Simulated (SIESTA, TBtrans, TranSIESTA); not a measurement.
**Green-function transport: point contact of two Ag(111) tips, apexes (Ag and Ag) 2.93 Å apart as built, 3 x 3 cell (relaxed at zero bias, lead layers held)**

The experiment to be met: in break junctions of the monovalent metals, Ag among them, the last plateau before tunnelling lies close to 1 G0 and is taken as a one-atom contact (Quantum properties of atomic-sized conductors (review, 2002), arXiv cond-mat/0208239). Which level of theory is enough for the transmission of point contact of two Ag(111) tips, apexes (Ag and Ag) 2.93 Å apart as built, 3 x 3 cell (relaxed at zero bias, lead layers held)? The current runs along the third cell vector; the first and last atoms are layers of the leads.

Program: SIESTA 5.4.2, TBtrans 5.4.2 and TranSIESTA 5.4.2. Level of theory: PBE, numerical atomic orbitals (SZP), PseudoDojo norm-conserving files converted to PSML; other levels are named step by step, in the first sound run; inputs show where later runs differ. Results are calculated unless marked as measured.

Report form: the programs' logs are mostly left out.

### Step 1. The starting structure

The cell holds 71 atoms: 71 Ag. Its edges and angles: a = 8.803 Å, b = 8.803 Å, c = 26.650 Å, α = 90.0°, β = 90.0°, γ = 60.0°. Regions: left electrode layer, 27 atoms (27 Ag); scattering region, 17 atoms (17 Ag); right electrode layer, 27 atoms (27 Ag). The structure's axis is c.

### Step 2. Relaxation with the leads held

Contact distances set the coupling to the leads, so they are relaxed before any transport step; the lead layers are held so that they stay copies of the electrode cell.

RELAX.fdf

```
SystemLabel RELAX
NumberOfAtoms 71
NumberOfSpecies 1
%block ChemicalSpeciesLabel
  1 47 Ag
%endblock ChemicalSpeciesLabel
LatticeConstant 1.0 Ang
%block LatticeVectors
  8.803479 0.000000 0.000000
  4.401740 7.624037 0.000000
  0.000000 0.000000 26.650436
%endblock LatticeVectors
AtomicCoordinatesFormat Ang
%block AtomicCoordinatesAndAtomicSpecies
  0.000000 0.000000 1.198002 1
  1.467247 2.541346 1.198002 1
  2.934493 5.082691 1.198002 1
  2.934493 0.000000 1.198002 1
  4.401740 2.541346 1.198002 1
  5.868986 5.082691 1.198002 1
  5.868986 0.000000 1.198002 1
  7.336233 2.541346 1.198002 1
  8.803479 5.082691 1.198002 1
  1.467247 0.847115 3.594005 1
  2.934493 3.388461 3.594005 1
  4.401740 5.929806 3.594005 1
  4.401740 0.847115 3.594005 1
  5.868986 3.388461 3.594005 1
  7.336233 5.929806 3.594005 1
  7.336233 0.847115 3.594005 1
  8.803479 3.388461 3.594005 1
  10.270726 5.929806 3.594005 1
  2.934493 1.694230 5.990009 1
  4.401740 4.235576 5.990009 1
  5.868986 6.776922 5.990009 1
  5.868986 1.694230 5.990009 1
  7.336233 4.235576 5.990009 1
  8.803479 6.776922 5.990009 1
  8.803479 1.694230 5.990009 1
  10.270726 4.235576 5.990009 1
  11.737973 6.776922 5.990009 1
  4.401740 2.541346 8.386013 1
  7.336233 2.541346 8.386013 1
  5.868986 5.082691 8.386013 1
  5.868986 3.388461 10.662216 1
  5.868986 3.388461 13.592216 1
  4.401740 2.541346 15.868420 1
  7.336233 2.541346 15.868420 1
  5.868986 5.082691 15.868420 1
  2.934493 1.694230 18.264423 1
  4.401740 4.235576 18.264423 1
  5.868986 6.776922 18.264423 1
  5.868986 1.694230 18.264423 1
  7.336233 4.235576 18.264423 1
  8.803479 6.776922 18.264423 1
  8.803479 1.694230 18.264423 1
  10.270726 4.235576 18.264423 1
  11.737973 6.776922 18.264423 1
  0.000000 0.000000 20.660427 1
  1.467247 2.541346 20.660427 1
  2.934493 5.082691 20.660427 1
  2.934493 0.000000 20.660427 1
  4.401740 2.541346 20.660427 1
  5.868986 5.082691 20.660427 1
  5.868986 0.000000 20.660427 1
  7.336233 2.541346 20.660427 1
  8.803479 5.082691 20.660427 1
  1.467247 0.847115 23.056430 1
  2.934493 3.388461 23.056430 1
  4.401740 5.929806 23.056430 1
  4.401740 0.847115 23.056430 1
  5.868986 3.388461 23.056430 1
  7.336233 5.929806 23.056430 1
  7.336233 0.847115 23.056430 1
  8.803479 3.388461 23.056430 1
  10.270726 5.929806 23.056430 1
  2.934493 1.694230 25.452434 1
  4.401740 4.235576 25.452434 1
  5.868986 6.776922 25.452434 1
  5.868986 1.694230 25.452434 1
  7.336233 4.235576 25.452434 1
  8.803479 6.776922 25.452434 1
  8.803479 1.694230 25.452434 1
  10.270726 4.235576 25.452434 1
  11.737973 6.776922 25.452434 1
%endblock AtomicCoordinatesAndAtomicSpecies
XC.Functional GGA
XC.Authors PBE
PAO.BasisSize SZP
PAO.EnergyShift 0.01 Ry
PAO.SplitNorm 0.15
Mesh.Cutoff 300 Ry
ElectronicTemperature 800 K
Spin non-polarized
MaxSCFIterations 70
SCF.MustConverge true
SCF.DM.Tolerance 0.0002
SCF.H.Tolerance 0.002 eV
SCF.Mixer.Method Pulay
SCF.Mixer.Weight 0.05
SCF.Mixer.History 10
WriteMullikenPop 1
%block kgrid.MonkhorstPack
  4 0 0 0.0
  0 4 0 0.0
  0 0 2 0.0
%endblock kgrid.MonkhorstPack
MD.TypeOfRun Broyden
MD.Steps 30
MD.MaxForceTol 0.05 eV/Ang
MD.MaxDispl 0.15 Ang
Geometry.Must.Converge false
WriteForces true
WriteMDXmol true
%block Geometry.Constraints
  atom [1 -- 27]
  atom [36 -- 71]
%endblock Geometry.Constraints
```

Command:

```
$ OMP_NUM_THREADS=1 mpirun -n 8 siesta RELAX.fdf > relax.out
```

It took 1.6 h on 8 MPI ranks of Arm Neoverse N1, shared host; peak memory 2 GiB.

Step by step:

```tsv
step	energy less that of the first step (eV)
1	0.0000
3	-0.3980
4	1.6877
6	0.0230
7	-0.0172
9	-0.2200
10	-0.4932
12	-0.6041
13	-0.6257
15	-0.6227
```

The atoms that moved most (Å):

```tsv
atom	dx	dy	dz	length
Ag28	0.067	0.039	-0.182	0.198
Ag30	0.001	-0.078	-0.181	0.198
Ag29	-0.067	0.039	-0.181	0.198
Ag34	-0.074	0.038	0.177	0.195
Ag35	-0.004	-0.083	0.177	0.195
Ag33	0.066	0.038	0.177	0.193
Ag31	0.000	0.000	-0.176	0.176
Ag32	-0.002	-0.001	0.163	0.163
```

This step gave:

```yaml
free_energy: -299383.6026 eV
fermi_energy: -2.558 eV
orbitals: 923
largest_force_component_on_a_free_atom: 0.03885 eV/Å
geometry_steps: 16
```

The path lists 10 of the run's 16 geometries, picked evenly, with step numbers rebuilt afterwards that can be off by one. From the first geometry to the last the energy changes by -0.626 eV.

### Step 3. One principal layer of the lead

This step: PBE, numerical atomic orbitals (SZP), PseudoDojo norm-conserving files converted to PSML; periodic bulk run (SIESTA 5.4.2).

System of this step: principal layer of the lead. The cell holds 27 atoms: 27 Ag. Cell: a = 8.803 Å, b = 8.803 Å, c = 7.188 Å, α = 90.0°, β = 90.0°, γ = 60.0°. The structure's axis is c.

First the electrode alone: a periodic run of one principal layer, saved for the self-energies. Its Fermi level is the reference for all that follows.

ELEC.fdf

```
SystemLabel ELEC
NumberOfAtoms 27
NumberOfSpecies 1
%block ChemicalSpeciesLabel
  1 47 Ag
%endblock ChemicalSpeciesLabel
LatticeConstant 1.0 Ang
%block LatticeVectors
  8.803479 0.000000 0.000000
  4.401740 7.624037 0.000000
  0.000000 0.000000 7.188011
%endblock LatticeVectors
AtomicCoordinatesFormat Ang
%block AtomicCoordinatesAndAtomicSpecies
  0.000000 0.000000 1.198002 1
  1.467247 2.541346 1.198002 1
  2.934493 5.082691 1.198002 1
  2.934493 0.000000 1.198002 1
  4.401740 2.541346 1.198002 1
  5.868986 5.082691 1.198002 1
  5.868986 0.000000 1.198002 1
  7.336233 2.541346 1.198002 1
  8.803479 5.082691 1.198002 1
  1.467247 0.847115 3.594005 1
  2.934493 3.388461 3.594005 1
  4.401740 5.929806 3.594005 1
  4.401740 0.847115 3.594005 1
  5.868986 3.388461 3.594005 1
  7.336233 5.929806 3.594005 1
  7.336233 0.847115 3.594005 1
  8.803479 3.388461 3.594005 1
  10.270726 5.929806 3.594005 1
  2.934493 1.694230 5.990009 1
  4.401740 4.235576 5.990009 1
  5.868986 6.776922 5.990009 1
  5.868986 1.694230 5.990009 1
  7.336233 4.235576 5.990009 1
  8.803479 6.776922 5.990009 1
  8.803479 1.694230 5.990009 1
  10.270726 4.235576 5.990009 1
  11.737973 6.776922 5.990009 1
%endblock AtomicCoordinatesAndAtomicSpecies
XC.Functional GGA
XC.Authors PBE
PAO.BasisSize SZP
PAO.EnergyShift 0.01 Ry
PAO.SplitNorm 0.15
Mesh.Cutoff 300 Ry
ElectronicTemperature 300 K
Spin non-polarized
MaxSCFIterations 200
SCF.MustConverge true
SCF.DM.Tolerance 0.0001
SCF.H.Tolerance 0.001 eV
SCF.Mixer.Method Pulay
SCF.Mixer.Weight 0.05
SCF.Mixer.History 10
WriteMullikenPop 1
%block kgrid.MonkhorstPack
  4 0 0 0.0
  0 4 0 0.0
  0 0 14 0.0
%endblock kgrid.MonkhorstPack
Diag.ParallelOverK true
TS.HS.Save true
TS.DE.Save true
```

Command:

```
$ OMP_NUM_THREADS=1 mpirun -n 8 siesta ELEC.fdf > periodic.lead.out
```

It took 87 s on 8 MPI ranks; peak memory 1.6 GiB.

This step gave:

| Property | Result |
| --- | --- |
| free energy | -113855.8346 eV |
| Fermi energy | -2.190 eV |
| orbitals | 351 |
| largest coupling past the next principal layer | 0 eV |

SIESTA lists orbital radii in bohr. The longest on the lead's atoms, 6.90 bohr, is 3.65 Å, so two such orbitals overlap up to 7.30 Å; the nearest atoms of layers two apart are 9.73 Å apart. The projectors of the pseudopotentials let the Hamiltonian reach a little farther than the overlap.

The open system couples each principal layer to its neighbours alone. The stored Hamiltonian has no element past the next layer.

### Step 4. The junction at zero bias, case PBE, SZP, periodic

This step: PBE, numerical atomic orbitals (SZP), PseudoDojo norm-conserving files converted to PSML; periodic run of the junction (SIESTA 5.4.2).

System of this step: point contact of two Ag(111) tips, apexes (Ag and Ag) 2.93 Å apart as built, 3 x 3 cell as built, then relaxed. The cell holds 71 atoms: 71 Ag. Its edges and angles: a = 8.803 Å, b = 8.803 Å, c = 26.650 Å, α = 90.0°, β = 90.0°, γ = 60.0°. Regions: left electrode layer, 27 atoms (27 Ag); scattering region, 17 atoms (17 Ag); right electrode layer, 27 atoms (27 Ag). The structure's axis is c.

The junction runs as a periodic cell, and its Hamiltonian is saved for the transmission.

DEV.fdf

```
SystemLabel DEV
NumberOfAtoms 71
NumberOfSpecies 1
%block ChemicalSpeciesLabel
  1 47 Ag
%endblock ChemicalSpeciesLabel
LatticeConstant 1.0 Ang
%block LatticeVectors
  8.803479 0.000000 0.000000
  4.401740 7.624037 0.000000
  0.000000 0.000000 26.650436
%endblock LatticeVectors
AtomicCoordinatesFormat Ang
%block AtomicCoordinatesAndAtomicSpecies
  0.000000 0.000000 1.198002 1
  1.467247 2.541346 1.198002 1
  2.934493 5.082691 1.198002 1
  2.934493 0.000000 1.198002 1
  4.401740 2.541346 1.198002 1
  5.868986 5.082691 1.198002 1
  5.868986 0.000000 1.198002 1
  7.336233 2.541346 1.198002 1
  8.803479 5.082691 1.198002 1
  1.467247 0.847115 3.594005 1
  2.934493 3.388461 3.594005 1
  4.401740 5.929806 3.594005 1
  4.401740 0.847115 3.594005 1
  5.868986 3.388461 3.594005 1
  7.336233 5.929806 3.594005 1
  7.336233 0.847115 3.594005 1
  8.803479 3.388461 3.594005 1
  10.270726 5.929806 3.594005 1
  2.934493 1.694230 5.990009 1
  4.401740 4.235576 5.990009 1
  5.868986 6.776922 5.990009 1
  5.868986 1.694230 5.990009 1
  7.336233 4.235576 5.990009 1
  8.803479 6.776922 5.990009 1
  8.803479 1.694230 5.990009 1
  10.270726 4.235576 5.990009 1
  11.737973 6.776922 5.990009 1
  4.468907 2.580124 8.204099 1
  7.268865 2.580839 8.204599 1
  5.869507 5.004601 8.204599 1
  5.869052 3.388498 10.486435 1
  5.866764 3.387178 13.755552 1
  4.467588 2.579364 16.045371 1
  7.261812 2.579331 16.045026 1
  5.864672 4.999250 16.045025 1
  2.934493 1.694230 18.264423 1
  4.401740 4.235576 18.264423 1
  5.868986 6.776922 18.264423 1
  5.868986 1.694230 18.264423 1
  7.336233 4.235576 18.264423 1
  8.803479 6.776922 18.264423 1
  8.803479 1.694230 18.264423 1
  10.270726 4.235576 18.264423 1
  11.737973 6.776922 18.264423 1
  0.000000 0.000000 20.660427 1
  1.467247 2.541346 20.660427 1
  2.934493 5.082691 20.660427 1
  2.934493 0.000000 20.660427 1
  4.401740 2.541346 20.660427 1
  5.868986 5.082691 20.660427 1
  5.868986 0.000000 20.660427 1
  7.336233 2.541346 20.660427 1
  8.803479 5.082691 20.660427 1
  1.467247 0.847115 23.056430 1
  2.934493 3.388461 23.056430 1
  4.401740 5.929806 23.056430 1
  4.401740 0.847115 23.056430 1
  5.868986 3.388461 23.056430 1
  7.336233 5.929806 23.056430 1
  7.336233 0.847115 23.056430 1
  8.803479 3.388461 23.056430 1
  10.270726 5.929806 23.056430 1
  2.934493 1.694230 25.452434 1
  4.401740 4.235576 25.452434 1
  5.868986 6.776922 25.452434 1
  5.868986 1.694230 25.452434 1
  7.336233 4.235576 25.452434 1
  8.803479 6.776922 25.452434 1
  8.803479 1.694230 25.452434 1
  10.270726 4.235576 25.452434 1
  11.737973 6.776922 25.452434 1
%endblock AtomicCoordinatesAndAtomicSpecies
XC.Functional GGA
XC.Authors PBE
PAO.BasisSize SZP
PAO.EnergyShift 0.01 Ry
PAO.SplitNorm 0.15
Mesh.Cutoff 300 Ry
ElectronicTemperature 300 K
Spin non-polarized
MaxSCFIterations 200
SCF.MustConverge true
SCF.DM.Tolerance 0.0001
SCF.H.Tolerance 0.001 eV
SCF.Mixer.Method Pulay
SCF.Mixer.Weight 0.05
SCF.Mixer.History 10
WriteMullikenPop 1
%block kgrid.MonkhorstPack
  4 0 0 0.0
  0 4 0 0.0
  0 0 2 0.0
%endblock kgrid.MonkhorstPack
%block TS.Elecs
  Left
  Right
%endblock TS.Elecs
%block TS.Elec.Left
  HS ELEC.TSHS
  chemical-potential Left
  semi-inf-direction -A3
  electrode-position 1
  bulk false
  Eta 0.0001 eV
  Out-of-core true
  tbt.Out-of-core false
%endblock TS.Elec.Left
%block TS.Elec.Right
  HS ELEC.TSHS
  chemical-potential Right
  semi-inf-direction +A3
  electrode-position end -1
  bulk false
  Eta 0.0001 eV
  Out-of-core true
  tbt.Out-of-core false
%endblock TS.Elec.Right
%block TS.ChemPots
  Left
  Right
%endblock TS.ChemPots
%block TS.ChemPot.Left
  mu V/2
  contour.eq
    begin
      C-Left
      T-Left
    end
%endblock TS.ChemPot.Left
%block TS.Contour.C-Left
  part circle
  from -110.0 eV + V/2 to -10 kT + V/2
  points 40
  method g-legendre
%endblock TS.Contour.C-Left
%block TS.Contour.T-Left
  part tail
  from prev to inf
  points 10
  method g-fermi
%endblock TS.Contour.T-Left
%block TS.ChemPot.Right
  mu -V/2
  contour.eq
    begin
      C-Right
      T-Right
    end
%endblock TS.ChemPot.Right
%block TS.Contour.C-Right
  part circle
  from -110.0 eV - V/2 to -10 kT - V/2
  points 40
  method g-legendre
%endblock TS.Contour.C-Right
%block TS.Contour.T-Right
  part tail
  from prev to inf
  points 10
  method g-fermi
%endblock TS.Contour.T-Right
TS.Elecs.Neglect.Principal true
TS.Contours.Eq.Pole 2.5 eV
%block TS.Contours.nEq
  neq
%endblock TS.Contours.nEq
%block TS.Contour.nEq.neq
  part line
  from -|V|/2 - 5 kT to |V|/2 + 5 kT
  delta 0.02 eV
  method mid-rule
%endblock TS.Contour.nEq.neq
SaveElectrostaticPotential true
DM.UseSaveDM true
SolutionMethod diagon
TS.HS.Save true
```

Command:

```
$ OMP_NUM_THREADS=1 mpirun -n 8 siesta DEV.fdf > periodic.scf0.out
```

The job ended after 11 min (8 MPI ranks; peak memory 2 GiB).

Numbers from this step:

```yaml
free_energy: -299383.4697 eV
fermi_energy: -2.551 eV
orbitals: 923
```

This run is periodic; the leads' self-energies come in only at the next step. The largest force on an atom between the electrode layers is 0.48 eV/Å; atoms there that the relaxation held count too.

### Step 5. Transmission at zero bias, case PBE, SZP, periodic

This step: PBE, numerical atomic orbitals (SZP), PseudoDojo norm-conserving files converted to PSML; Hamiltonian of the periodic cell between leads' self-energies (TBtrans 5.4.2).

T(E) comes from the Green function of the saved Hamiltonian with both leads attached, energy by energy.

TBT.fdf

```
TS.Voltage 0 eV
TBT.HS DEV.TSHS
%block TBT.k
  4 0 0 0.0
  0 4 0 0.0
  0 0 1 0.0
%endblock TBT.k
%block TBT.Contour.line
  from -1.02 eV to 1.02 eV
  delta 0.04 eV
  method mid-rule
%endblock TBT.Contour.line
TBT.T.Bulk true
TBT.DOS.Gf true
TBT.T.Eig 5
TBT.Elecs.Eta 0.0001 eV
%include DEV.fdf
```

Command:

```
$ OMP_NUM_THREADS=1 mpirun -n 8 tbtrans TBT.fdf > periodic.tbt0.out
```

Elapsed: 8.3 min, on 8 MPI ranks; peak memory 0.81 GiB.

Numbers from this step:

```
transmission at the Fermi level : 0.8383
open channels of the lead       : 7.685
conductance                     : 0.8428 G₀
```

One spin. Transmission against energy, zero at the Fermi level:

```tsv
energy (eV)	transmission
-1.000	0.387
-0.920	0.428
-0.880	0.448
-0.800	0.491
-0.720	0.534
-0.640	0.579
-0.600	0.601
-0.520	0.654
-0.440	0.707
-0.360	0.754
-0.320	0.778
-0.240	0.806
-0.160	0.789
-0.120	0.805
-0.040	0.833
0.000	0.838
0.040	0.847
0.120	0.866
0.160	0.874
0.240	0.890
0.280	0.897
0.320	0.818
0.360	0.682
0.440	0.649
0.520	0.656
0.600	0.673
0.640	0.683
0.720	0.705
0.800	0.731
0.880	0.760
0.920	0.775
1.000	0.806
```

At the mean Fermi level; k in fractions of b1, b2. Transmission by k:

```tsv
k1	k2	weight	t
-0.25	-5.91e-18	0.125	0.9495
0	0	0.0625	0.08795
0.5	1.18e-17	0.0625	0.8566
-0.25	0.25	0.125	0.8431
0	0.25	0.125	0.9495
0.25	0.25	0.125	0.9494
0.5	0.25	0.125	0.8431
-0.25	0.5	0.125	0.8431
0	0.5	0.0625	0.8566
0.5	0.5	0.0625	0.8566
```

One spin. Open channels of the lead against energy, zero at the Fermi level:

```tsv
energy (eV)	open channels of the lead
-1.000	5.69
-0.960	5.69
-0.880	5.69
-0.840	5.69
-0.800	5.69
-0.720	5.69
-0.680	5.69
-0.640	5.69
-0.560	6.06
-0.520	6.06
-0.440	6.81
-0.400	6.81
-0.360	6.81
-0.280	7.56
-0.240	7.56
-0.200	7.56
-0.120	7.69
-0.080	7.69
-0.040	7.69
0.000	7.69
0.040	7.69
0.080	7.69
0.120	7.69
0.200	7.69
0.240	7.69
0.280	7.69
0.360	7.31
0.400	7.31
0.440	7.31
0.520	7.31
0.560	7.31
0.640	7.31
0.680	7.31
0.720	7.31
0.800	7.31
0.840	7.31
0.880	7.31
0.960	7.31
1.000	7.31
```

Table of eigenchannel transmission by energy, zero at the Fermi level:

```tsv
energy (eV)	channel 1	channel 2	channel 3
-1.000	0.386	1.7e-4	1.3e-4
-0.960	0.407	1.9e-4	1.4e-4
-0.880	0.448	2.3e-4	1.8e-4
-0.840	0.469	2.6e-4	1.9e-4
-0.800	0.490	2.8e-4	2.1e-4
-0.720	0.534	3.6e-4	2.6e-4
-0.680	0.556	4.0e-4	2.8e-4
-0.640	0.578	4.5e-4	3.1e-4
-0.560	0.627	5.6e-4	3.8e-4
-0.520	0.653	6.3e-4	4.1e-4
-0.440	0.706	7.2e-4	5.0e-4
-0.400	0.729	7.8e-4	5.5e-4
-0.360	0.753	8.4e-4	6.1e-4
-0.280	0.792	9.9e-4	7.5e-4
-0.240	0.804	0.00109	8.3e-4
-0.200	0.798	0.00119	9.2e-4
-0.120	0.802	0.00143	0.00113
-0.080	0.868	0.00157	0.00125
-0.040	0.830	0.00173	0.00139
0.000	0.835	0.00189	0.00154
0.040	0.844	0.00207	0.00170
0.080	0.853	0.00226	0.00188
0.120	0.861	0.00246	0.00209
0.200	0.877	0.00288	0.00256
0.240	0.884	0.00307	0.00283
0.280	0.891	0.00330	0.00304
0.360	0.676	0.00396	0.00241
0.400	0.648	0.00434	0.00264
0.440	0.641	0.00476	0.00290
0.520	0.647	0.00575	0.00346
0.560	0.654	0.00635	0.00376
0.640	0.671	0.00772	0.00439
0.680	0.680	0.00851	0.00474
0.720	0.691	0.00937	0.00510
0.800	0.714	0.0113	0.00587
0.840	0.727	0.0124	0.00627
0.880	0.740	0.0136	0.00668
0.960	0.767	0.0163	0.00747
1.000	0.781	0.0177	0.00781
```

The conductance is 0.843 G0. At the Fermi level one eigenchannel carries it, with T = 0.83 (means over the transverse mesh). By hand: With G0 = 2e²/h = 77.48 µS, G = 0.843 × 77.48 µS = 65.3 µS, a resistance of 15.3 kΩ a cell.

### Step 6. Self-consistent junction, 0 V, case basis SZ

This step: PBE, numerical atomic orbitals (SZ), PseudoDojo norm-conserving files converted to PSML; periodic run of the junction (SIESTA 5.4.2).

Changed here: basis SZ. A smaller basis is cheaper as a rule and a larger one more complete; the conductance shows what that is worth. The electrode was run again at this level first.

Edit DEV.fdf of step 4 so:

```diff
@@ -88,3 +88,3 @@
 XC.Authors PBE
-PAO.BasisSize SZP
+PAO.BasisSize SZ
 PAO.EnergyShift 0.01 Ry
```

Command:

```
$ OMP_NUM_THREADS=1 mpirun -n 8 siesta DEV.fdf > sz.scf0.out
```

Run time: 4.4 min. Hardware: 8 MPI ranks; peak memory 1.6 GiB.

### Step 7. Transmission at zero bias, case basis SZ

This step: PBE, numerical atomic orbitals (SZ), PseudoDojo norm-conserving files converted to PSML; Hamiltonian of the periodic cell between leads' self-energies (TBtrans 5.4.2).

TBT.fdf is that of step 5.

Command:

```
$ OMP_NUM_THREADS=1 mpirun -n 8 tbtrans TBT.fdf > sz.tbt0.out
```

The job ended after 4 min (8 MPI ranks; peak memory 0.56 GiB).

One spin. The transmission by energy, zero at the Fermi level:

```tsv
energy (eV)	transmission
-1.000	0.658
-0.920	0.673
-0.800	0.694
-0.720	0.706
-0.600	0.723
-0.520	0.732
-0.440	0.743
-0.320	0.756
-0.240	0.763
-0.160	0.770
-0.040	0.779
0.000	0.782
0.040	0.784
0.160	0.791
0.240	0.796
0.320	0.800
0.440	0.806
0.520	0.810
0.600	0.814
0.720	0.821
0.800	0.826
0.920	0.833
1.000	0.840
```

The conductance is 0.782 G0, 7.3 % under that of the case PBE, SZP, periodic. At the Fermi level one eigenchannel carries it, with T = 0.78 (means over the transverse mesh).

### Step 8. Self-consistent junction, 0 V, case basis DZP

This step: PBE, numerical atomic orbitals (DZP), PseudoDojo norm-conserving files converted to PSML; periodic run of the junction (SIESTA 5.4.2).

Changed here: basis DZP. A smaller basis is cheaper as a rule and a larger one more complete; the conductance shows what that is worth. The electrode was run again at this level first.

Edit DEV.fdf of step 6 so:

```diff
@@ -88,3 +88,3 @@
 XC.Authors PBE
-PAO.BasisSize SZ
+PAO.BasisSize DZP
 PAO.EnergyShift 0.01 Ry
```

Command:

```
$ OMP_NUM_THREADS=1 mpirun -n 8 siesta DEV.fdf > dzp.scf0.out
```

The job ended after 26 min (8 MPI ranks; peak memory 2.2 GiB).

The largest force on an atom between the electrode layers is 0.41 eV/Å; atoms there that the relaxation held count too.

(Continued in part 2 of 2.)

[Logs are printed without paths, hosts, clocks, repeated set-up lines and the standing remarks that a program may print on its own settings, such as how far it seeks lower states.]

[Hosts, paths, dates, database ids (printed as entryN), source tags and the programs' standing remarks are cut or masked in the printed files.]
